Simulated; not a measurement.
# The substitutional impurity Ir_W in Na2WO4 (Fd-3m) at charge −1

One charge state (−1) of a substitutional impurity in Na2WO4 (Fd-3m), run in a cell of 56 host atoms with 1 W taken out and 1 Ir put in.

Main program and level: unnamed code; plane-wave PAW DFT, PBEsol; relaxation and single points of a defect supercell at fixed charge in a uniform background.

### Step 1. Set-up

The cell holds 56 atoms: 16 Na, 7 W, 1 Ir and 32 O. Its edges and angles: a = 9.109 Å, b = 9.109 Å, c = 9.109 Å, α = 90.0°, β = 90.0°, γ = 90.0°. It derives from Na2WO4 (space group Fd-3m). Nearest the centre at fractional (0.500, 0.500, 0.500): Ir24 at 0.00 Å, O53 at 1.79 Å, O42 at 1.79 Å, O47 at 1.79 Å, O52 at 1.79 Å, O32 at 3.75 Å, O25 at 3.75 Å, O26 at 3.75 Å. The cell carries charge −1.

The host's dielectric constants go in as inputs: 2.87 for the electrons alone, 6.09 with the ions, from a response run on this crystal (DFPT, PBEsol) at that run's own cell.

The cell's shortest repeat is 9.1 Å.

### Step 2. Geometry, PBEsol

Random displacements of about 0.05 Å break the site symmetry at the start, so that the relaxation can reach a distorted minimum if there is one. Forces are taken at one point at (¼, ¼, ¼). The cell holds 1 electron more than the neutral one, with a uniform background that keeps it neutral on the whole.

qm1.relax/input.yaml reads:

```yaml
crystal:
  lattice:
    - [9.1091061, 0.0, 0.0]
    - [0.0, 9.1091061, 0.0]
    - [0.0, 0.0, 9.1091061]
  atoms:
    - { symbol: Na, position: [0.125, 0.375, 0.375] }
    - { symbol: Na, position: [0.125, 0.875, 0.875] }
    - { symbol: Na, position: [0.625, 0.375, 0.875] }
    - { symbol: Na, position: [0.625, 0.875, 0.375] }
    - { symbol: Na, position: [0.375, 0.125, 0.375] }
    - { symbol: Na, position: [0.375, 0.625, 0.875] }
    - { symbol: Na, position: [0.875, 0.125, 0.875] }
    - { symbol: Na, position: [0.875, 0.625, 0.375] }
    - { symbol: Na, position: [0.375, 0.375, 0.125] }
    - { symbol: Na, position: [0.375, 0.875, 0.625] }
    - { symbol: Na, position: [0.875, 0.375, 0.625] }
    - { symbol: Na, position: [0.875, 0.875, 0.125] }
    - { symbol: Na, position: [0.125, 0.125, 0.125] }
    - { symbol: Na, position: [0.125, 0.625, 0.625] }
    - { symbol: Na, position: [0.625, 0.125, 0.625] }
    - { symbol: Na, position: [0.625, 0.625, 0.125] }
    - { symbol: W, position: [0.25, 0.25, 0.75] }
    - { symbol: W, position: [0.25, 0.75, 0.25] }
    - { symbol: W, position: [0.75, 0.25, 0.25] }
    - { symbol: W, position: [0.75, 0.75, 0.75] }
    - { symbol: W, position: [0.0, 0.0, 0.5] }
    - { symbol: W, position: [0.0, 0.5, 0.0] }
    - { symbol: W, position: [0.5, 0.0, 0.0] }
    - { symbol: Ir, position: [0.5, 0.5, 0.5] }
    - { symbol: O, position: [0.36328797, 0.13671203, 0.63671203] }
    - { symbol: O, position: [0.36328797, 0.63671203, 0.13671203] }
    - { symbol: O, position: [0.86328797, 0.13671203, 0.13671203] }
    - { symbol: O, position: [0.86328797, 0.63671203, 0.63671203] }
    - { symbol: O, position: [0.13671203, 0.36328797, 0.63671203] }
    - { symbol: O, position: [0.13671203, 0.86328797, 0.13671203] }
    - { symbol: O, position: [0.63671203, 0.36328797, 0.13671203] }
    - { symbol: O, position: [0.63671203, 0.86328797, 0.63671203] }
    - { symbol: O, position: [0.13671203, 0.13671203, 0.86328797] }
    - { symbol: O, position: [0.13671203, 0.63671203, 0.36328797] }
    - { symbol: O, position: [0.63671203, 0.13671203, 0.36328797] }
    - { symbol: O, position: [0.63671203, 0.63671203, 0.86328797] }
    - { symbol: O, position: [0.36328797, 0.36328797, 0.86328797] }
    - { symbol: O, position: [0.36328797, 0.86328797, 0.36328797] }
    - { symbol: O, position: [0.86328797, 0.36328797, 0.36328797] }
    - { symbol: O, position: [0.86328797, 0.86328797, 0.86328797] }
    - { symbol: O, position: [0.38671203, 0.11328797, 0.11328797] }
    - { symbol: O, position: [0.38671203, 0.61328797, 0.61328797] }
    - { symbol: O, position: [0.88671203, 0.11328797, 0.61328797] }
    - { symbol: O, position: [0.88671203, 0.61328797, 0.11328797] }
    - { symbol: O, position: [0.11328797, 0.38671203, 0.11328797] }
    - { symbol: O, position: [0.11328797, 0.88671203, 0.61328797] }
    - { symbol: O, position: [0.61328797, 0.38671203, 0.61328797] }
    - { symbol: O, position: [0.61328797, 0.88671203, 0.11328797] }
    - { symbol: O, position: [0.11328797, 0.11328797, 0.38671203] }
    - { symbol: O, position: [0.11328797, 0.61328797, 0.88671203] }
    - { symbol: O, position: [0.61328797, 0.11328797, 0.88671203] }
    - { symbol: O, position: [0.61328797, 0.61328797, 0.38671203] }
    - { symbol: O, position: [0.38671203, 0.38671203, 0.38671203] }
    - { symbol: O, position: [0.38671203, 0.88671203, 0.88671203] }
    - { symbol: O, position: [0.88671203, 0.38671203, 0.88671203] }
    - { symbol: O, position: [0.88671203, 0.88671203, 0.38671203] }
  host:
    repeats: [1, 1, 1]
    atoms:
      - { symbol: Na, position: [0.125, 0.375, 0.375] }
      - { symbol: Na, position: [0.125, 0.875, 0.875] }
      # ... 54 more atoms of the perfect host
total_charge: -1
basis:
  ecutwfc: 420
  xc_grid: 2
hamiltonian:
  xc: pbesol
kpoints:
  mp_grid: { grid: [1, 1, 1], shift: [0.25, 0.25, 0.25] }
scf:
  occupations: { method: fixed }
  max_iter: 60
output:
  forces: true
  charged_corrections:
    epsilon: 2.87
    static_epsilon: 6.09
    defect_position: [0.5, 0.5, 0.5]
relax:
  f_tol: 0.02
  max_steps: 80
  random_displacement: { amplitude: 0.05, seed: 9295 }
checkpoint:
  write: "../qm1.relax.run"
  compress: false
  write_wavefunctions: true
  write_every: 100000
```

Run with:

```
$ dft run input.yaml --threads 4 --pin off --max-ram 7536MiB --backend cpu --events-out ev --progress --plain --runs-dir out
```

Numbers of over 12 decimals in the logs are rounded to 6 here.

The program printed:

```text
[... repeated set-up lines and file paths are left out, and long positions are rounded to six places ...]
Engine: dft, aarch64-unknown-linux-gnu
Pseudopotentials: kind: paw
Pseudopotential: Na, paw, valence charge 9, recommended cutoff 420 eV (normal), Na.paw
Pseudopotential: W, paw, valence charge 14, recommended cutoff 420 eV (normal), W.paw
Pseudopotential: Ir, paw, valence charge 17, recommended cutoff 420 eV (normal), Ir.paw
Pseudopotential: O, paw, valence charge 6, recommended cutoff 420 eV (normal), O.paw
Functional definition: PBEsol
  exchange = pbesol_x
  correlation = pbesol_c
Crystal: 56 atoms, lattice volume = 755.835 Å³
Basis set: ecut = 420 eV, 14771 PW (Γ), exchange–correlation on 128×128×128 points (8 copies of the dense FFT grid, shifted against one another)
Bands: 282, of which v1, the nominal top of the filled ones, is band 226 counted from 1 (225 counted from 0)
Symmetry: 1 space group operations
k-points: 1
Non-local potential: Na, projectors of the file, l = 0: 3, l = 1: 2, l = 2: 1
Non-local potential: W, projectors of the file, l = 0: 3, l = 1: 2, l = 2: 2, l = 3: 1
Non-local potential: Ir, projectors of the file, l = 0: 3, l = 1: 2, l = 2: 2, l = 3: 1
Non-local potential: O, projectors of the file, l = 0: 2, l = 1: 2, l = 2: 1
PAW form: soft (Blöchl's): semilocal exchange-correlation on the pseudo side does not see the compensation charge
PAW frozen core: Na, regenerated for the run's functional, and the local potential with it (the file was generated under x = pbe(κ = 0.804, μ = 0.219515), c = pbe(β = 0.066725))
PAW frozen core: W, regenerated for the run's functional, and the local potential with it (the file was generated under x = pbe(κ = 0.804, μ = 0.219515), c = pbe(β = 0.066725))
PAW frozen core: Ir, regenerated for the run's functional, and the local potential with it (the file was generated under x = pbe(κ = 0.804, μ = 0.219515), c = pbe(β = 0.066725))
PAW frozen core: O, regenerated for the run's functional, and the local potential with it (the file was generated under x = pbe(κ = 0.804, μ = 0.219515), c = pbe(β = 0.066725))
PAW one-centre angular grid: Na, 110 points (default); XC on 64 Gauss nodes
PAW one-centre angular grid: W, 590 points (default); XC on 64 Gauss nodes
PAW one-centre angular grid: Ir, 590 points (default); XC on 64 Gauss nodes
PAW one-centre angular grid: O, 110 points (default); XC on 64 Gauss nodes
Initial density: superposition of atomic densities (neutral atoms scaled as one to the charged cell's electrons: chi_scale 0, normalization atom), corrected by the library's trained network
Initial wavefunctions: pseudopotential atomic-orbital guess
Functional: x = pbesol(κ = 0.804, μ = 0.123457), c = pbesol(β = 0.046)
SCF iter   1: F=—  HF=-125179.152041 eV  |F-HF|=—  |Δ(HF+E_count)|=         —  Δρ=2.10e-2  dr2=5.09e0  ethr=1.77e-3  ⟨swp⟩=5.0  Hψ=814  notcnv=0  defer=52
preconditioner: auto → Resta (q_TF=auto, 2.504 Å⁻¹)  ε∞=3.5  [insulator: Δε(μ)=1.278 eV  Ē_g=16.121 eV  n_scr=202 (ndim 8)  ℏωp=25.5 eV  f_vac=0.050  ε∞_Penn≈3.5]
SCF iter   2: F=—  HF=-125177.900837 eV  |F-HF|=—  |Δ(HF+E_count)|=    1.25e0  Δρ=8.50e-3  dr2=1.05e0  ethr=1.13e-3  ⟨swp⟩=3.0  Hψ=407  notcnv=0  defer=52
SCF iter   3: F=—  HF=-125177.668228 eV  |F-HF|=—  |Δ(HF+E_count)|=   2.33e-1  Δρ=4.49e-3  dr2=3.10e-1  ethr=2.32e-4  ⟨swp⟩=2.0  Hψ=409  notcnv=0  defer=51
SCF iter   4: F=—  HF=-125177.572392 eV  |F-HF|=—  |Δ(HF+E_count)|=   9.58e-2  Δρ=1.76e-3  dr2=5.54e-2  ethr=6.85e-5  ⟨swp⟩=3.0  Hψ=342  notcnv=0  defer=54
SCF iter   5: F=—  HF=-125177.559468 eV  |F-HF|=—  |Δ(HF+E_count)|=   1.29e-2  Δρ=1.54e-3  dr2=1.92e-2  ethr=1.23e-5  ⟨swp⟩=2.0  Hψ=418  notcnv=0  defer=53
SCF iter   6: F=—  HF=-125177.556637 eV  |F-HF|=—  |Δ(HF+E_count)|=   2.83e-3  Δρ=4.59e-4  dr2=1.38e-3  ethr=4.25e-6  ⟨swp⟩=2.0  Hψ=366  notcnv=0  defer=54
SCF iter   7: F=—  HF=-125177.564251 eV  |F-HF|=—  |Δ(HF+E_count)|=   7.61e-3  Δρ=3.75e-4  dr2=1.12e-3  ethr=3.06e-7  ⟨swp⟩=2.0  Hψ=447  notcnv=0  defer=52
SCF iter   8: F=—  HF=-125177.564131 eV  |F-HF|=—  |Δ(HF+E_count)|=   1.20e-4  Δρ=8.40e-5  dr2=4.65e-5  ethr=2.49e-7  ⟨swp⟩=2.0  Hψ=338  notcnv=0  defer=52
SCF iter   9: F=—  HF=-125177.564154 eV  |F-HF|=—  |Δ(HF+E_count)|=   2.32e-5  Δρ=4.19e-5  dr2=2.17e-5  ethr=2.21e-9  ⟨swp⟩=4.0  Hψ=833  notcnv=0
SCF iter  10: F=-125177.564157 eV  HF=-125177.564156 eV  |F-HF|=1.29e-6  |Δ(HF+E_count)|=   1.64e-6  Δρ=1.93e-5  dr2=2.79e-6  ethr=2.21e-9  ⟨swp⟩=2.0  Hψ=850  notcnv=0
SCF 1 converged in 10 iterations: F = -125177.564157 eV  dr2 = 2.79e-6
  greatest PAW one-centre occupation: 1.000 electrons in one spin orbital (limit 2), on the Ir atom at site 23 (counted from 0), in its partial waves of l = 0
relax step   1: F+E_penalty+E_count = -125177.56415689 eV  Δ(F+E_penalty+E_count) = +0.000e0 eV  max|allowed force component| = 6.084e0 eV/Å  Δτ_max = 0.0000 Å  (10 SCF iters, dr2 threshold 1.00e-5 eV, accepted)
[... the SCF cycles and remarks between the steps are left out from here to the last step ...]
relax step   2: F+E_penalty+E_count = -125179.51303186 eV  Δ(F+E_penalty+E_count) = -1.949e0 eV  max|allowed force component| = 6.067e-1 eV/Å  Δτ_max = 0.1007 Å  (8 SCF iters, dr2 threshold 1.00e-4 eV, accepted)
relax step   3: F+E_penalty+E_count = -125179.66123236 eV  Δ(F+E_penalty+E_count) = -1.482e-1 eV  max|allowed force component| = 1.343e-1 eV/Å  Δτ_max = 0.0676 Å  (8 SCF iters, dr2 threshold 2.30e-5 eV, accepted)
relax step   4: F+E_penalty+E_count = -125179.66793405 eV  Δ(F+E_penalty+E_count) = -6.702e-3 eV  max|allowed force component| = 3.038e-2 eV/Å  Δτ_max = 0.0340 Å  (9 SCF iters, dr2 threshold 1.13e-6 eV, accepted)
SCF iter   1: F=—  HF=-125179.661192 eV  |F-HF|=—  |Δ(HF+E_count)|=         —  Δρ=1.22e-3  dr2=5.16e-3  ethr=1.20e-5  ⟨swp⟩=5.0  Hψ=493  notcnv=0  defer=54
SCF iter   2: F=—  HF=-125179.660506 eV  |F-HF|=—  |Δ(HF+E_count)|=   6.86e-4  Δρ=6.84e-4  dr2=2.19e-3  ethr=1.14e-6  ⟨swp⟩=2.0  Hψ=531  notcnv=0  defer=52
SCF iter   3: F=—  HF=-125179.660267 eV  |F-HF|=—  |Δ(HF+E_count)|=   2.39e-4  Δρ=3.82e-4  dr2=6.96e-4  ethr=4.84e-7  ⟨swp⟩=2.0  Hψ=339  notcnv=0  defer=48
SCF iter   4: F=—  HF=-125179.660203 eV  |F-HF|=—  |Δ(HF+E_count)|=   6.38e-5  Δρ=1.68e-4  dr2=1.22e-4  ethr=1.54e-7  ⟨swp⟩=2.0  Hψ=288  notcnv=0  defer=47
SCF iter   5: F=—  HF=-125179.660167 eV  |F-HF|=—  |Δ(HF+E_count)|=   3.66e-5  Δρ=5.32e-5  dr2=1.74e-5  ethr=2.69e-8  ⟨swp⟩=2.0  Hψ=334  notcnv=0  defer=47
SCF iter   6: F=—  HF=-125179.668216 eV  |F-HF|=—  |Δ(HF+E_count)|=   8.05e-3  Δρ=2.39e-5  dr2=3.39e-6  ethr=3.85e-9  ⟨swp⟩=2.0  Hψ=453  notcnv=0  defer=47
SCF iter   7: F=—  HF=-125179.668217 eV  |F-HF|=—  |Δ(HF+E_count)|=   6.25e-7  Δρ=1.21e-5  dr2=1.05e-6  ethr=7.50e-10  ⟨swp⟩=2.0  Hψ=331  notcnv=0  defer=47
SCF iter   8: F=—  HF=-125179.668218 eV  |F-HF|=—  |Δ(HF+E_count)|=   7.48e-7  Δρ=1.02e-5  dr2=7.51e-7  ethr=2.33e-10  ⟨swp⟩=2.0  Hψ=333  notcnv=0  defer=47
SCF iter   9: F=-125179.668217 eV  HF=-125179.668217 eV  |F-HF|=2.56e-8  |Δ(HF+E_count)|=   1.09e-7  Δρ=2.29e-6  dr2=5.78e-8  ethr=2.21e-11  ⟨swp⟩=3.0  Hψ=892  notcnv=0
SCF 5 converged in 9 iterations: F = -125179.668217 eV  dr2 = 5.78e-8
relax step   5: F+E_penalty+E_count = -125179.66821739 eV  Δ(F+E_penalty+E_count) = -2.833e-4 eV  max|allowed force component| = 4.968e-3 eV/Å  Δτ_max = 0.0092 Å  (9 SCF iters, accepted)
NSCF: frozen V_eff on 1 k-points
the band table was solved once a step of the walk had ended and its energy, with any forces and stress, was formed, with the checks that follow a solve (1147 applications of the Hamiltonian). They found nothing against the state; [...]
SCF converged after 9 iterations
Free energy (F): -125179.668217 eV
Harris-Foulkes:  -125179.668217 eV  (|F-HF|=2.56e-8)
Internal energy: -125179.668217 eV  (E = F + TS)
E sigma→0 (E₀):  -125179.668217 eV
Fermi energy:    7.842825 eV
--- Per-component energies (eV) ---
  E_band       = -5885.076735
  E_kinetic    = 11275.594940
  E_local      = -41077.354909  (includes V_loc(G=0)·N_el)
  E_nonlocal   = 3500.186746
  E_hartree    = 14516.552439
  E_xc         = -5057.372848
  E_vxc        = -5738.444213  (∫ρ·V_xc dr)
  E_paw        = -77064.928315  (= ΣΔE_a)
  E_vpaw       = -2878.246182  (= ΣTr[D̂ρ^β])
  E_aug_tail   = 0.078944  (compensation charges beyond the density's cutoff)
  E_ewald      = -31276.247357
  E_core_change = 3.822143  (= ΣΔE_core)
  E_smearing   = -0.000000  (= −TS)
  E_closure    = 0.000000  (closes the sum)
  E_deformation_potential = -14.208231  (in the stress; not in F)
  Σ components = -125179.668217   (vs F -125179.668217, Δ=0.00e0)
--- Forces (eV/Å), atoms counted from 1 ---
  atom   1  Na    -0.00051247     0.00004808     0.00054474
  atom   2  Na     0.00072201    -0.00041827    -0.00032897
  [... 21 atoms left out ...]
  atom  24  Ir     0.00089534    -0.00248742     0.00410636
  atom  25  O      0.00036862    -0.00028920     0.00130896
  atom  26  O      0.00031795    -0.00078802     0.00229009
  [... 5 atoms left out ...]
  atom  32  O      0.00017826    -0.00140827     0.00149986
  [... 1 atom left out ...]
  atom  34  O      0.00016587    -0.00120395     0.00223719
  atom  35  O     -0.00077196    -0.00026886     0.00214416
  [... 6 atoms left out ...]
  atom  42  O      0.00140680    -0.00172896    -0.00137351
  [... 4 atoms left out ...]
  atom  47  O     -0.00351887     0.00237699    -0.00239253
  [... 4 atoms left out ...]
  atom  52  O      0.00093284     0.00076705    -0.00229459
  atom  53  O     -0.00078643    -0.00066252     0.00071790
  [... 3 atoms left out ...]
  max |Σ_I F_I| component: 5.78e-5 eV/Å
--- Charged-cell corrections in eV (Makov–Payne, q = -1.000 e, ε = 6.090) ---
  F (periodic)     = -125179.668217  (uncorrected; the corrections below are reported, never added to it)
  E_corr1          = +0.368242  (monopole, q²α_M/2εL)
  F Makov-Payne    = -125179.299975  (F + E_corr1; no measured alignment; for a localised charge, not one spread in a band: unchecked)
  no potential alignment in this run, which stands beside a crystal: run the host's input off dft write-host-input, and read the two finished runs by dft place-levels (neither reads a slab, a wire or a sheet, whose cell leaves a vacuum)
--- Band table (eV) ---
  k-point 0: bands = ["-86.0371", "-68.6103", "-68.6102", "-68.6102", [... 274 left out ...] "14.4932", "14.7354", "14.7361", "14.8196"]
--- Relaxed structure (5 steps of the walk, 5 accepted, 0 SCFs on fresh bases) ---
  F+E_penalty+E_count = -125179.66821739 eV   max|allowed force component| = 4.968e-3 eV/Å
  atoms:
    - { symbol: Na, position: [0.129917, 0.377396, 0.377497] }
    - { symbol: Na, position: [0.125566, 0.874066, 0.874314] }
    [... 21 atoms left out ...]
    - { symbol: Ir, position: [0.499578, 0.499825, 0.500339] }
    - { symbol: O, position: [0.360294, 0.132747, 0.639457] }
    - { symbol: O, position: [0.360180, 0.639389, 0.132829] }
    [... 5 atoms left out ...]
    - { symbol: O, position: [0.639172, 0.866957, 0.639483] }
    [... 1 atom left out ...]
    - { symbol: O, position: [0.132524, 0.639365, 0.360557] }
    - { symbol: O, position: [0.639269, 0.132624, 0.360484] }
    [... 6 atoms left out ...]
    - { symbol: O, position: [0.381335, 0.618236, 0.618306] }
    [... 4 atoms left out ...]
    - { symbol: O, position: [0.618159, 0.381514, 0.618172] }
    [... 4 atoms left out ...]
    - { symbol: O, position: [0.617868, 0.617892, 0.381853] }
    - { symbol: O, position: [0.381690, 0.381744, 0.381682] }
    [... 3 atoms left out ...]
```

Wall time 55 s (4 threads of Arm Neoverse V1, shared host); peak memory 1.5 GiB.

The steps of the relaxation:

```tsv
step	energy less that of the first step (eV)	largest force component (eV/Å)
1	0.0000	6.0845
2	-1.9489	0.6067
3	-2.0971	0.1343
4	-2.1038	0.0304
5	-2.1041	0.0050
```

The atoms that moved most (Å, from the sites as typed, ahead of the random displacement, the mean shift of all atoms taken out):

```tsv
atom	dx	dy	dz	length
O42	-0.047	0.046	0.045	0.080
O47	0.047	-0.046	0.044	0.079
O53	-0.044	-0.044	-0.047	0.078
O52	0.044	0.043	-0.045	0.076
Na4	-0.023	-0.048	0.022	0.058
Na8	-0.048	-0.023	0.023	0.058
Na16	-0.023	-0.023	0.046	0.057
Na1	0.047	0.023	0.022	0.057
```

The largest force component ends at 0.0050 eV/Å, within the tolerance of 0.02 eV/Å. The energy fell by 2.10 eV, counted from the randomly displaced start.

Neighbours of Ir24 at the end:

```tsv
atom	distance (Å)
O42	1.865
O53	1.865
O47	1.866
O52	1.866
Na3	3.719
Na6	3.719
Na1	3.719
Na5	3.720
Na14	3.721
Na4	3.721
Na10	3.722
Na15	3.722
Na8	3.722
Na11	3.723
Na16	3.723
Na9	3.723
```

(Continued in part 2 of 2.)

[Logs are printed without paths, hosts, clocks, repeated set-up lines and the standing remarks that a program may print on its own settings, such as how far it seeks lower states.]

[Hosts, paths, dates, database ids (printed as entryN), source tags and the programs' standing remarks are cut or masked in the printed files.]

[A defect's name tells the site on which it was built; relaxed atoms can leave that site.]

[For some hosts the program warned that the k-mesh of the response run may be too coarse for force constants and the static dielectric constant; such warnings are not shown here.]
